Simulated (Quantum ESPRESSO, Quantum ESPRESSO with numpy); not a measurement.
# BeSe: polar coupling, polarons and model mobilities, part 2 of 2

Aim: how strongly do carriers in BeSe couple to the lattice, and what mobility can be expected? The cell was relaxed beforehand at this level; its volume lies 0.9 % over that of the starting entry.

Quantum ESPRESSO 7.5; DFT LDA, scalar-relativistic, plane waves, GBRV ultrasoft pseudopotentials.

So far, mean eps_0 (ions relaxed, fixed cell): step 6 (modes, infrared intensities and the static constant) 7.71.

The database entry behind the starting cell differs from later determinations by our own check (about 1.3 % short), so it need not match the best structure at ambient conditions.

### 8. Models fed with these numbers

The masses and dielectric data now enter closed formulas: Feynman's polaron for polar coupling, and, with the potentials and the stiffness, relaxation times for acoustic, polar and impurity scattering.

This step: DFT LDA, scalar-relativistic, plane waves, GBRV ultrasoft pseudopotentials (Quantum ESPRESSO with numpy post-processing).

Numbers from this step:

```
electron hydrogenic level          : 76.5 meV, effective-mass donor or acceptor, conductivity mass and static constant
electron bohr radius               : 12.2 Å
hole hydrogenic level              : 113 meV, effective-mass donor or acceptor, conductivity mass and static constant
hole bohr radius                   : 8.26 Å
Fröhlich estimate of the gap shift : -47 meV, zero-point, weak-coupling estimate
Wannier exciton binding            : 70.6, 45.7 meV, with eps_inf and with eps_static
```

Parabolic valleys; elastic rates added, polar scattering with in-scattering (Rode's ladder). Electrons at 300 K, model:

```csv
n = N_ionised (cm^-3),mobility (cm²/Vs),|S| (uV/K),conductivity (S/cm),power factor (uW/cm K²)
1.00e15,878,1008,0.141,0.143
1.00e16,795,815,1.27,0.845
1.00e17,551,631,8.83,3.52
1.00e18,268,454,42.9,8.86
1.00e19,155,265,248,17.4
1.00e20,106,100,1700,17.1
```

Parabolic valleys; elastic rates added, polar scattering with in-scattering (Rode's ladder). Holes at 300 K, model:

```csv
n = N_ionised (cm^-3),mobility (cm²/Vs),|S| (uV/K),conductivity (S/cm),power factor (uW/cm K²)
1.00e15,298,1100,0.0477,0.0577
1.00e16,284,905,0.455,0.372
1.00e17,231,717,3.7,1.9
1.00e18,137,539,21.9,6.38
1.00e19,75.8,355,121,15.3
1.00e20,62.2,159,997,25.1
```

Isotropic Froehlich model, one effective LO mode; binding, v, w, mass and radius near 0 K, while the mobility takes v and w at 300 K. Polarons, by row:

```csv
carrier,Froehlich alpha,alpha hw (meV),Feynman binding energy (meV),v,w,model mass v²/w² (band masses),radius (Å),Hellwarth mobility at 300 K (cm²/Vs)
electron,0.267,19.3,19.5,2.97,2.91,1.04,58.5,571
hole,0.384,27.7,28,2.99,2.9,1.06,33.9,263
```

300 K, model. Mobility against carriers; values in cm²/Vs:

```
carriers (cm^-3)  electron, mobility  hole, mobility
          1.0e15                 878             298
          1.0e16                 795             284
          1.0e17                 551             231
          1.0e18                 268             137
          1.0e19                 155            75.8
          1.0e20                 106            62.2
```

Models at n = N_ionised = 1e16 cm^-3; no intervalley or optical deformation scattering. The electron mobility by temperature; values in cm²/Vs:

```
temperature (K)  Hellwarth polaron  acoustic  polar optical  impurity  total
            100              61900     14800          4.6e5      7150   3670
            150               5440      8080          28200     11300   2970
            200               1720      5250           6650     15800   1930
            300                571      2860           1410     25800    795
            400                336      1860            610     36800    421
            500                245      1330            366     48700    273
            700                169       801            207     74500    160
```

Models at n = N_ionised = 1e16 cm^-3; no intervalley or optical deformation scattering. Table of hole mobility by temperature; values in cm²/Vs:

```csv
temperature (K),Hellwarth polaron,acoustic,polar optical,impurity,total
100,28500,3210,2.2e5,6070,1540
150,2510,1750,13300,9770,1050
200,789,1140,3130,13800,659
300,263,618,663,22800,284
400,155,402,288,32700,156
500,113,287,172,43500,103
700,78,173,97.4,67000,60.9
```

Formulas: α = (e²/4πε₀ħ)(1/ε∞ − 1/ε₀)√(m/2ħω) with the density-of-states mass of one valley; Feynman's variational v and w at temperature (Ōsaka), with Hellwarth's mobility on the conductivity mass; acoustic rate ∝ D² kT g(E)/C; Brooks–Herring impurities; elastic rates added at each energy, and the polar term solved with its in-scattering on Rode's ladder of energies E ± ħω; hydrogenic level 13.6 eV · m/ε₀² on the conductivity mass.

The models took:

| Item | Value |
| --- | --- |
| masses from | DFT LDA, scalar-relativistic, plane waves, GBRV ultrasoft pseudopotentials  |
| coupling from | DFT LDA, scalar-relativistic, plane waves, GBRV ultrasoft pseudopotentials  |
| ε∞ | 6.196  |
| ε static | 7.705  |
| LO energy | 72.3 meV, effective (Hellwarth-Biaggio B) |
| longitudinal modulus | 162.5 GPa |
| potential reference | deepest semicore band  |
| electron DOS mass | 0.38 m_e, one valley and band |
| electron conductivity mass | 0.334 m_e |
| electron valleys or bands | 3  |
| electron deformation potential | 6.66 eV (0.5 at least) |
| hole DOS mass | 0.784 m_e, one valley and band |
| hole conductivity mass | 0.494 m_e |
| hole valleys or bands | 3  |
| hole deformation potential | 6.85 eV (0.5 at least) |

### 9. What came out

```yaml
electron_polaron: α = 0.267, binding 19.5 meV, Hellwarth mobility (polar modes) 571 cm²/Vs at 300 K
hole_polaron: α = 0.384, binding 28 meV, Hellwarth mobility (polar modes) 263 cm²/Vs at 300 K
electron_mobility_model_300_k_1e17_cm_minus3: 551 cm²/Vs
hole_mobility_model_300_k_1e17_cm_minus3: 231 cm²/Vs
electron_hydrogenic_level: 76.5 meV, effective-mass donor or acceptor, conductivity mass and static constant
electron_bohr_radius: 12.2 Å
hole_hydrogenic_level: 113 meV, effective-mass donor or acceptor, conductivity mass and static constant
hole_bohr_radius: 8.26 Å
froehlich_estimate_of_the_gap_shift: -47 meV, zero-point, weak-coupling estimate
wannier_exciton_binding: 70.6, 45.7 meV, with eps_inf and with eps_static
```

**Reading.** Both carriers couple weakly to the polar modes (α under 1), and a band picture holds. The continuum model cannot tell whether a carrier traps itself on a few atoms, as holes do in many halides and oxides. Two models stand side by side: the polaron model dresses the carrier and counts polar modes alone, while the relaxation-time model keeps the bare mass and adds acoustic and impurity scattering, so their mobilities need not agree. Hellwarth's formula also reads low where kT is well under the phonon energy, by about 3kT/2ħω. For electrons at 300 K and 1e16 cm⁻³ the polar optical scattering limits the model's mobility. For holes at 300 K and 1e16 cm⁻³ the acoustic scattering limits the model's mobility. These are closed-form models on parabolic, isotropic bands, good for trends. They leave out intervalley, optical deformation and piezoelectric scattering, so where polar coupling is weak the mobilities can be several times too high, for holes up to ten times. Semilocal functionals usually give gaps that are too small, and light masses that are too light along with them. Spin–orbit coupling is left out, which can shift and split bands of the heavier elements.

Measured cost of this study's runs, whether or not they are used above (LDA, BeSe, 2 atoms, cutoff 45 Ry), on shared hosts:

| program | run | k-mesh | hardware | runs | wall time |
| --- | --- | --- | --- | --- | --- |
| Quantum ESPRESSO's pw.x | SCF | 8×8×8 | 4 MPI ranks of Arm Neoverse V1 | 1 | 2.9 s |
| Quantum ESPRESSO's pw.x | bands at fixed density | – | 4 MPI ranks of Arm Neoverse V1 | 1 | 9.6 s |
| Quantum ESPRESSO's ph.x | phonons by linear response | 8×8×8 | 4 MPI ranks of Arm Neoverse V1 | 1 | 35 s |
| Quantum ESPRESSO's dynmat.x | zone-centre modes, IR and Raman | 8×8×8 | 1 thread of Arm Neoverse V1 | 2 | 0.45 to 0.46 s each |

Each time is that of one step. Some steps read the files of earlier runs, which need not all be listed here.

[Launcher and loader lines and one remark on files are left out of these logs.]

[Logs are printed without paths, hosts, clocks, repeated set-up lines and the standing remarks that a program may print on its own settings, such as how far it seeks lower states.]

[Hosts, paths, dates, database ids (printed as entryN), source tags and the programs' standing remarks are cut or masked in the printed files.]
